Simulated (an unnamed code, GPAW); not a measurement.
# Optical response of a layer of WO2 (model structure)

Wanted: the polarisability per area and the absorbance of a WO2 (model structure) sheet. The structure is a model built here, which may or may not match a known phase. The cell is first relaxed with the unnamed code.

Method: DFT, PBE, plane-wave PAW (GPAW data sets), scalar-relativistic, RPA, optical limit, in GPAW 26.7.0.

Report form: the programs' logs are mostly left out.

## (1) The structure

The cell holds 3 atoms: 1 W and 2 O. Its edges and angles: a = 2.583 Å, b = 2.583 Å, c = 28.861 Å, α = 90.0°, β = 90.0°, γ = 120.0°. All S replaced by O in a single layer of WS2. Vacuum lies along c. The height across the vacuum is the one that the program set for its solve, not the one typed.

## (2) Relaxation

The structure was built or cut out here, so it is relaxed before any spectrum is computed.

This step: DFT, PBE, plane-wave PAW, default files, scalar-relativistic, relaxation (unnamed code).

input.yaml reads:

```yaml
crystal:
  lattice:
    - [2.5827560121, 2.9e-09, 0.0]
    - [-1.2913780085, 2.2367323168, 0.0]
    - [0.0, 0.0, 19.11892362]
  atoms:
    - { symbol: W, position: [0.6666666667, 0.3333333333, 0.5] }
    - { symbol: O, position: [0.0, 0.0, 0.56617403] }
    - { symbol: O, position: [0.0, 0.0, 0.43382597] }
  periodic: [true, true, false]
kpoints:
  mp_grid: { grid: [10, 10, 1] }
scf:
  occupations: { method: fermi_dirac, width: 0.05 }
hamiltonian:
  xc: pbe
output:
  forces: true
  stress: true
relax:
  f_tol: 0.02
  max_steps: 50
  cell: {}
```

Run with:

```sh
$ dft run input.yaml --threads 1 --pin off --max-ram 4096MiB --backend cpu --events-out ev --progress --plain --runs-dir out
```

Elapsed: 33 s, on 1 thread of Arm Neoverse V2, shared host; peak memory 0.37 GiB.

With the open boundary the program solves in a cell lengthened to 28.9 Å along the normal; volumes below are of that cell.

Relaxation path:

| step | energy less that of the first step (eV) | largest force component (eV/Å) | volume (Å³) |
| --- | --- | --- | --- |
| 1 | 0.0000 | 1.8409 | 166.73 |
| 2 | -1.1958 | 0.5286 | 183.46 |
| 3 | -1.4581 | 0.1704 | 195.14 |
| 4 | -1.4694 | 0.0417 | 198.19 |
| 5 | -1.4694 | 0.0059 | 198.54 |
| 6* | -1.5543 | 0.0199 | 198.54 |
| 7 | -1.5575 | 0.0016 | 200.49 |
| 8 | -1.5573 | 0.0031 | 200.76 |
| 9* | -1.5592 | 0.0035 | 200.76 |

Relaxation steps marked * repeat the geometry before them on a plane-wave basis chosen anew for their cell, so energy and pressure can jump there.

Forces are held to the 12 operations that the run works with; a distortion that breaks them can't arise in this run.

| cell as run | before | after | change |
| --- | --- | --- | --- |
| a (Å) | 2.583 | 2.834 | +9.7 % |
| b (Å) | 2.583 | 2.834 | +9.7 % |

The atoms that moved most (Å, along periodic axes as changes of fractional coordinates times the final cell, across vacuum about the mean position):

| atom | dx | dy | dz | length |
| --- | --- | --- | --- | --- |
| O2 | 0.000 | 0.000 | -0.029 | 0.029 |
| O3 | 0.000 | 0.000 | 0.029 | 0.029 |

Final coordinates:

```xyz
3
Lattice="2.8341 0.0000 0.0000 -1.4171 2.4544 0.0000 0.0000 0.0000 28.8607" Properties=species:S:1:pos:R:3
W     1.4171    0.8181    9.5595
O     0.0000    0.0000   10.7952
O     0.0000    0.0000    8.3237
```

The relaxation ends with a largest force component of 0.0035 eV/Å.

## (3) Ground state

The self-consistent density comes first; it also tells whether there is a gap, which decides the occupations and the need for a Drude term.

This step: DFT, PBE, plane-wave PAW (GPAW data sets), scalar-relativistic, ground state (GPAW 26.7.0).

The cell differs from the one that the last finished run ended in (c 28.861 → 19.119 Å).

gs.py reads:

```python
from ase import Atoms
from ase.dft.bandgap import bandgap
from gpaw import GPAW, PW, FermiDirac

atoms = Atoms(['W', 'O', 'O'],
              cell=[[2.834120509413, 0.000000003109, 0.000000000000],
                    [-1.417060257399, 2.454420356984, 0.000000000000],
                    [0.000000000000, 0.000000000000, 19.118923620000]],
              scaled_positions=[[0.666666666667, 0.333333333333, 0.500000000000],
                                [1.000000000000, 0.000000000000, 0.564636406800],
                                [1.000000000000, 0.000000000000, 0.435363593200]],
              pbc=[True, True, False])
atoms.calc = GPAW(mode=PW(450), xc='PBE', kpts={'size': (9, 9, 1), 'gamma': True},
                  occupations=FermiDirac(0.05), maxiter=150, txt='gs.txt')
print('energy (eV)', atoms.get_potential_energy())
print('Fermi level (eV)', atoms.calc.get_fermi_level())
print('valence electrons', atoms.calc.get_number_of_electrons())
print('gap (eV)', bandgap(atoms.calc, output=None)[0])
print('direct gap (eV)', bandgap(atoms.calc, direct=True, output=None)[0])
atoms.calc.write('gs.gpw')
```

Run with:

```sh
$ OMP_NUM_THREADS=1 python gs.py
```

This step gave:

* energy: -26.01 eV
* Fermi energy: -1.761 eV
* gap on the k-mesh: 1.354 eV
* direct gap on the mesh: 1.896 eV
* electrons: 26

There is a gap, 1.35 eV on this mesh (points off the mesh can give less), so no carriers' term is needed.

## (4) Bands for the response

The response needs many more empty bands than the density does.

This step: DFT, PBE, plane-wave PAW (GPAW data sets), scalar-relativistic, bands at fixed density (GPAW 26.7.0).

nscf.py reads:

```python
from ase.dft.bandgap import bandgap
from gpaw import GPAW, FermiDirac

calc = GPAW('gs.gpw').fixed_density(kpts={'size': (30, 30, 1), 'gamma': True}, nbands=48, convergence={'bands': 42},
                                    occupations=FermiDirac(0.001), txt='nscf.txt')
print('gap (eV)', bandgap(calc, output=None)[0])
print('direct gap (eV)', bandgap(calc, direct=True, output=None)[0])
print('top band over the Fermi level (eV)', min(calc.get_eigenvalues(kpt=k)[41] for k in range(len(calc.get_ibz_k_points()))) - calc.get_fermi_level())
calc.write('full.gpw', mode='all')
```

Run with:

```sh
$ OMP_NUM_THREADS=1 python nscf.py
```

## (5) Dielectric function, RPA

Transitions between filled and empty bands, summed over the zone, give the optical response, so mesh, band count and broadening shape it.

The induced potential is part of this response.

This step: DFT, PBE, plane-wave PAW (GPAW data sets), scalar-relativistic, RPA, optical limit (GPAW 26.7.0).

df.py reads:

```python
from gpaw.response.df import DielectricFunction

df = DielectricFunction('full.gpw', frequencies={'type': 'nonlinear', 'domega0': 0.03, 'omega2': 8},
                        ecut=50,
                        eta=0.2,
                        nbands=42,
                        truncation='2D',
                        txt='df.txt')
for direction in ['x', 'z']:
    df.get_polarizability(xc='RPA', direction=direction, filename=f'df_{direction}.csv')
```

Run with:

```sh
$ OMP_NUM_THREADS=1 python df.py
```

This step gave:

- static polarisability along x: 3.454 Å
- strongest absorbance peak: 8.873 eV
- peak absorbance: 17.31 %

Values under the direct gap are tails of Lorentzian lines. The absorbance of the free sheet, E ∥ x by photon energy; read off at these points:

| photon energy (eV) | absorbance of the free sheet, E ∥ x (%) |
| --- | --- |
| 0.00 | 0 |
| 0.50 | 0.0154 |
| 1.00 | 0.0771 |
| 1.50 | 0.305 |
| 2.00 | 1.88 |
| 2.50 | 2.84 |
| 3.00 | 4.59 |
| 3.50 | 6.51 |
| 4.00 | 8.58 |
| 4.50 | 12.5 |
| 4.70 | 13.9 |
| 5.00 | 10.8 |
| 5.50 | 7.60 |
| 6.00 | 8.02 |
| 6.50 | 5.65 |
| 7.00 | 7.48 |
| 7.50 | 12.4 |
| 8.00 | 13.5 |
| 8.50 | 15.0 |
| 8.89 | 17.3 |
| 9.00 | 16.6 |
| 9.50 | 11.9 |
| 10.00 | 9.48 |
| 10.50 | 7.16 |
| 11.00 | 5.77 |
| 11.50 | 5.29 |
| 12.00 | 4.64 |
| 12.50 | 4.29 |
| 13.00 | 3.63 |
| 13.50 | 3.27 |
| 14.00 | 3.49 |
| 14.50 | 3.32 |
| 15.00 | 3.31 |
| 15.50 | 3.08 |
| 16.00 | 3.49 |
| 16.50 | 4.16 |
| 17.00 | 4.74 |
| 17.50 | 4.93 |
| 18.00 | 5.14 |
| 18.50 | 5.63 |

Values under the direct gap are tails of Lorentzian lines. Im polarisability per area against photon energy; read off at these points:

| photon energy (eV) | E ∥ x (Å) | E ∥ z (Å) |
| --- | --- | --- |
| 0.00 | 0 | 0 |
| 0.50 | 0.0482 | 1.3e-4 |
| 1.00 | 0.121 | 2.6e-4 |
| 1.50 | 0.320 | 4.0e-4 |
| 2.00 | 1.50 | 5.6e-4 |
| 2.50 | 1.84 | 7.6e-4 |
| 3.00 | 2.52 | 0.00101 |
| 3.50 | 3.13 | 0.00137 |
| 4.00 | 3.70 | 0.00201 |
| 4.50 | 5.01 | 0.00354 |
| 4.65 | 5.44 | 0.00453 |
| 5.00 | 3.80 | 0.0109 |
| 5.50 | 2.35 | 0.0228 |
| 6.00 | 2.29 | 0.0231 |
| 6.50 | 1.45 | 0.0227 |
| 7.00 | 1.82 | 0.0217 |
| 7.50 | 2.97 | 0.0184 |
| 8.00 | 3.08 | 0.0222 |
| 8.50 | 3.27 | 0.0237 |
| 8.83 | 3.74 | 0.0217 |
| 9.00 | 3.52 | 0.0217 |
| 9.50 | 2.25 | 0.0432 |
| 10.00 | 1.65 | 0.0359 |
| 10.50 | 1.16 | 0.0463 |
| 11.00 | 0.876 | 0.0458 |
| 11.50 | 0.764 | 0.0493 |
| 12.00 | 0.638 | 0.0595 |
| 12.50 | 0.563 | 0.0796 |
| 13.00 | 0.456 | 0.102 |
| 13.50 | 0.393 | 0.129 |
| 14.00 | 0.406 | 0.183 |
| 14.50 | 0.372 | 0.211 |
| 15.00 | 0.358 | 0.174 |
| 15.50 | 0.322 | 0.145 |
| 16.00 | 0.355 | 0.120 |
| 16.50 | 0.413 | 0.111 |
| 17.00 | 0.460 | 0.119 |
| 17.50 | 0.465 | 0.104 |
| 18.00 | 0.473 | 0.114 |
| 18.50 | 0.507 | 0.113 |

Re polarisability per area against photon energy:

| photon energy (eV) | E ∥ x (Å) | E ∥ z (Å) |
| --- | --- | --- |
| 0 | 3.45 | 0.240 |
| 1 | 3.71 | 0.241 |
| 2 | 4.56 | 0.243 |
| 3 | 4.17 | 0.247 |
| 4 | 3.21 | 0.253 |
| 5 | -0.394 | 0.269 |
| 6 | 0.0474 | 0.259 |
| 7 | 1.48 | 0.257 |
| 8 | 0.312 | 0.269 |
| 9 | -1.29 | 0.283 |
| 10 | -1.56 | 0.289 |
| 11 | -1.21 | 0.297 |
| 12 | -0.903 | 0.324 |
| 13 | -0.662 | 0.343 |
| 14 | -0.501 | 0.327 |
| 15 | -0.388 | 0.236 |
| 16 | -0.220 | 0.224 |
| 17 | -0.184 | 0.239 |
| 18 | -0.203 | 0.273 |

## (6) Outcome

```
static polarisability along x : 3.45 Å
strongest absorbance peak     : 8.87 eV
peak absorbance               : 17.3 %
```

**Reading.** At this level (PBE, RPA) the WO2 sheet has a static in-plane polarisability of 3.45 Å and absorbs 2.5 % of green light at normal incidence. In the base run the highest peak of the absorbance is 17.3 % of normally incident light, at 8.87 eV (E ∥ x, up to 19 eV). On the mesh the gap is 1.35 eV and the least direct gap 1.90 eV, so on this mesh the band edges lie at different points. Excitons and phonon-assisted transitions are missing; PBE gaps are as a rule too small, which pulls the onset down and the polarisability up. Spin-orbit coupling is left out although heavy atoms are present. The sum runs over mesh points, so small or evenly spaced maxima can still be ripples of the mesh. The curves end at 19 eV, about where the summed bands run out. GPAW gives the polarisability directly, with the Coulomb interaction cut off across the sheet. In this version of GPAW the matrix elements of the optical limit are incomplete, which can lower ε − 1 by up to a tenth where first-row anions or d states rule, and shift it by more in d metals. Besides steps told in other documents, this task had 1 step that the program refused or didn't finish; those not told in a step above aren't shown.

[Machine, clock and banner lines and Python warnings are left out of the logs.]

[Logs are printed without paths, hosts, clocks, repeated set-up lines and the standing remarks that a program may print on its own settings, such as how far it seeks lower states.]

[Hosts, paths, dates, database ids (printed as entryN), source tags and the programs' standing remarks are cut or masked in the printed files.]
